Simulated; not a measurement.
# ZnO (P6_3mc): Zr_Zn, q = +2, part 2 of 2

Wanted: the geometry of Zr_Zn at charge +2 in ZnO (P6_3mc), and the states that it brings. We take a cell of 72 host atoms with 1 Zn taken out and 1 Zr put in.

Plane-wave PAW DFT, r2SCAN; relaxation and single points of a defect supercell at fixed charge in a uniform background.

So far: Set-up; Relaxation, r2SCAN.

**3. Single point on the relaxed structure**

Level of this step: plane-wave PAW DFT, r2SCAN; single point of a charged defect supercell on the structure relaxed with r2SCAN; PAW set soft_1.

The relaxed structure is kept and the sampling changed to a 2×2×2 shifted mesh. This run also reports how far each state near the gap is spread.

The sampling is now a 2×2×2 shifted mesh.

qp2.point/input.yaml reads:

```yaml
crystal:
  checkpoint: "../qp2.relax.run"
  host: checkpoint
total_charge: 2
basis:
  ecutwfc: 500
  xc_grid: 2
hamiltonian:
  xc: r2scan
  pseudopotentials: { kind: paw, paw: { folder: soft_1 } }
kpoints:
  mp_grid: { grid: [2, 2, 2], shift: [0.5, 0.5, 0.5] }
scf:
  occupations: { method: fermi_dirac, width: 0.01 }
  max_iter: 100
output:
  forces: true
  eigenvalues: true
  charged_corrections:
    epsilon: [5.3, 5.3, 5.34]
    static_epsilon: [10.07, 10.07, 10.93]
    defect_position: [0.444444, 0.555556, 0.500209]
  eigenstates: { localisation: true }
  populations: true
checkpoint:
  read: "../qp2.relax.run"
  write: "../qp2.point.run"
  compress: false
  write_wavefunctions: false
  write_every: 100000
```

On the command line:

```console
$ dft run input.yaml --threads 4 --pin off --max-ram 15073MiB --backend cpu --events-out ev --progress --plain --runs-dir out
```

Numbers of over 12 decimals in the logs are rounded to 6 here.

Output:

```text
[...]
crystal.checkpoint: the structure is that of <dir>, a `relax` run, at its step 6: its result, under r2scan at a charge of 2 e; 72 atoms read, 0 with a starting moment; crystal.structure_sha256 for this input is
[...]
Crystal: 72 atoms, lattice volume = 850.248 Å³
Basis set: ecut = 500 eV, 21561 PW (Γ), exchange–correlation on 144×144×160 points (8 copies of the dense FFT grid, shifted against one another)
Bands: 395, of which v1, the nominal top of the filled ones, is band 323 counted from 1 (322 counted from 0)
Symmetry: 1 space group operations
[...]
k-points: 4 of 8 (time reversal used)
[...]
Stability of the state it starts from, as read at its close in the unpolarized treatment: not read negative (Ritz values of 1 − χ₀K, real part plus size of imaginary part, from 0.99 to 1.1, by its mixing steps under no symmetry)
[...]
SCF iter   7: F=-141108.205251 eV  HF=-141108.205251 eV  |F-HF|=2.26e-8  |Δ(HF+E_count)|=   2.61e-8  Δρ=2.98e-6  dr2=6.17e-8  dr2_τ=4.33e-9  ethr=1.55e-11  ⟨swp⟩=4.0  Hψ=5312  notcnv=0
SCF 1 converged in 7 iterations: F = -141108.205251 eV  dr2 = 6.17e-8
[...]
SCF converged after 7 iterations
Free energy (F): -141108.205251 eV
[...]
Internal energy: -141108.205251 eV  (E = F + TS)
E sigma→0 (E₀):  -141108.205251 eV
Fermi energy:    8.163477 eV
[...]
--- Forces (eV/Å), atoms counted from 1 ---
  atom   1  Zn    -0.01030064     0.00402849     0.01093380
  atom   2  Zn     0.00862470    -0.00636487     0.00876961
  [... 8 atoms left out ...]
  atom  11  O      0.01939654    -0.01806887     0.01573723
  [... 1 atom left out ...]
  atom  13  Zn    -0.01089338     0.00225009     0.01233173
  [... 16 atoms left out ...]
  atom  30  Zn     0.01552005    -0.01254420     0.00688210
  [... 4 atoms left out ...]
  atom  35  O     -0.01732317     0.01917709     0.00472919
  atom  36  O     -0.00293627    -0.00281043     0.00481962
  atom  37  Zn    -0.00743115     0.00459559     0.00509073
  atom  38  Zr    -0.02915510     0.00590587    -0.03253263
  [... 1 atom left out ...]
  atom  40  O      0.00497180     0.00175246    -0.02404543
  [... 2 atoms left out ...]
  atom  43  O      0.03614484    -0.00930225     0.02077446
  [... 1 atom left out ...]
  atom  45  Zn    -0.00989120     0.01090585     0.01281383
  [... 27 atoms left out ...]
  max |Σ_I F_I| component: 1.74e-2 eV/Å
[...]
F Makov-Payne    = n/a  (the rows are of the electrons' constant alone; dft place-levels tells what screens the charge)
[...]
--- Band table (eV) ---
[...]
[... further k-points left out ...]
--- Löwdin populations: 72 sites ---
  site symbol       q [e]
     0     Zn     10.5065
     1     Zn     10.5120
  [... 8 atoms left out ...]
    10      O      7.0224
  [... 1 atom left out ...]
    12     Zn     10.5098
  [... 16 atoms left out ...]
    29     Zn     10.5077
  [... 4 atoms left out ...]
    34      O      7.0234
    35      O      7.2898
    36     Zn     10.5101
    37     Zr     10.6058
  [... 1 atom left out ...]
    39      O      7.0237
  [... 2 atoms left out ...]
    42      O      7.0228
  [... 1 atom left out ...]
    44     Zn     10.5100
  [... 27 atoms left out ...]
  spilling = 0.008827 (of n_electrons = 646.000000)
```

It took 3.1 min on 4 threads of Arm Neoverse V1, shared host; peak memory 7.5 GiB.

Reading the cycles: dr2 is the Hartree energy of the density residual (eV), the measure of convergence; HF is the Harris–Foulkes estimate of the energy, which meets the free energy F at convergence.

Under r2SCAN at a 2×2×2 shifted mesh the largest force component on this structure is 0.04 eV/Å.

States next to the filling edge at the first k-point, on the run's own zero (eigenstates.tsv). The participation number counts the atoms that a state is spread over, of 72; bands count from 0.

| spin | band | energy (eV) | occupation | participation | largest share on | share |
| --- | --- | --- | --- | --- | --- | --- |
| both | 317 | 6.692 | 2.00 | 47.6 | O4 | 0.05 |
| both | 318 | 6.762 | 2.00 | 47.1 | O23 | 0.04 |
| both | 319 | 6.780 | 2.00 | 48.0 | O31 | 0.04 |
| both | 320 | 6.791 | 2.00 | 48.6 | O31 | 0.04 |
| both | 321 | 6.917 | 2.00 | 52.2 | O20 | 0.03 |
| both | 322 | 7.013 | 2.00 | 44.5 | O55 | 0.05 |
| both | 323 | 9.779 | 0.00 | 71.0 | O3 | 0.02 |
| both | 324 | 10.640 | 0.00 | 57.9 | Zn13 | 0.03 |
| both | 325 | 10.650 | 0.00 | 59.0 | Zn22 | 0.03 |
| both | 326 | 10.928 | 0.00 | 69.1 | Zr38 | 0.03 |
| both | 327 | 11.398 | 0.00 | 3.4 | Zr38 | 0.53 |

Under r2SCAN at the first k-point of a 2×2×2 shifted mesh, the highest filled state is spread over 44 of 72 atoms, and the lowest empty one, 2.77 eV above it, is spread over 71 of 72 atoms.

Valence electrons by atom (Löwdin), nearest atoms first, with the excess over far atoms of the same element, which can also hold differences between inequivalent host sites (the log counts sites from 0):

| atom | distance from the centre (Å) | electrons | excess |
| --- | --- | --- | --- |
| Zr38 | 0.05 | 10.606 | - |
| O40 | 1.94 | 7.024 | -0.282 |
| O11 | 2.00 | 7.022 | -0.283 |
| O43 | 2.00 | 7.023 | -0.283 |
| O35 | 2.00 | 7.023 | -0.282 |
| O36 | 3.10 | 7.290 | -0.016 |
| Zn45 | 3.31 | 10.510 | -0.002 |
| Zn13 | 3.31 | 10.510 | -0.002 |

**4. Summary of results**

* charge: +2
* total moment: none, the run has no spin polarisation
* energy gained in the first finished relaxation of this state as set up: 1.91 eV, from the randomly displaced start
* largest displacement from the ideal sites: 0.14 Å
* neighbours of Zr38: O 1.98, O 1.98, O 1.98, O 1.99, O 3.05, Zn 3.29, Zn 3.29, Zn 3.29, Zn 3.32, Zn 3.32, Zn 3.32, Zn 3.32, Zn 3.32, Zn 3.33 Å
* move of Zr38 off its site: 0.05 Å
* highest filled state at the first k-point: spread over 44 of 72 atoms
* lowest empty state at the first k-point: 2.77 eV above it, spread over 71 of 72 atoms

**Reading.** At charge +2 the cell relaxes by 1.91 eV from its start (a figure that depends in part on that start) in its first finished relaxation; after the last one (r2SCAN) atoms stand up to 0.14 Å from the ideal sites; at the first k-point the highest filled state is spread over 44 of 72 atoms and the lowest empty one lies 2.77 eV above it. The energy fell by 1.913 eV from the randomly displaced start; against the sites as typed, O36 ends farthest off, by 0.14 Å, once the mean shift is taken out. Keep in mind: r2SCAN makes the gap too small and tends to spread out bound carriers.

[Logs are printed without paths, hosts, clocks, repeated set-up lines and the standing remarks that a program may print on its own settings, such as how far it seeks lower states.]

[Hosts, paths, dates, database ids (printed as entryN), source tags and the programs' standing remarks are cut or masked in the printed files.]

[A defect's name tells the site on which it was built; relaxed atoms can leave that site.]

[For some hosts the program warned that the k-mesh of the response run may be too coarse for force constants and the static dielectric constant; such warnings are not shown here.]
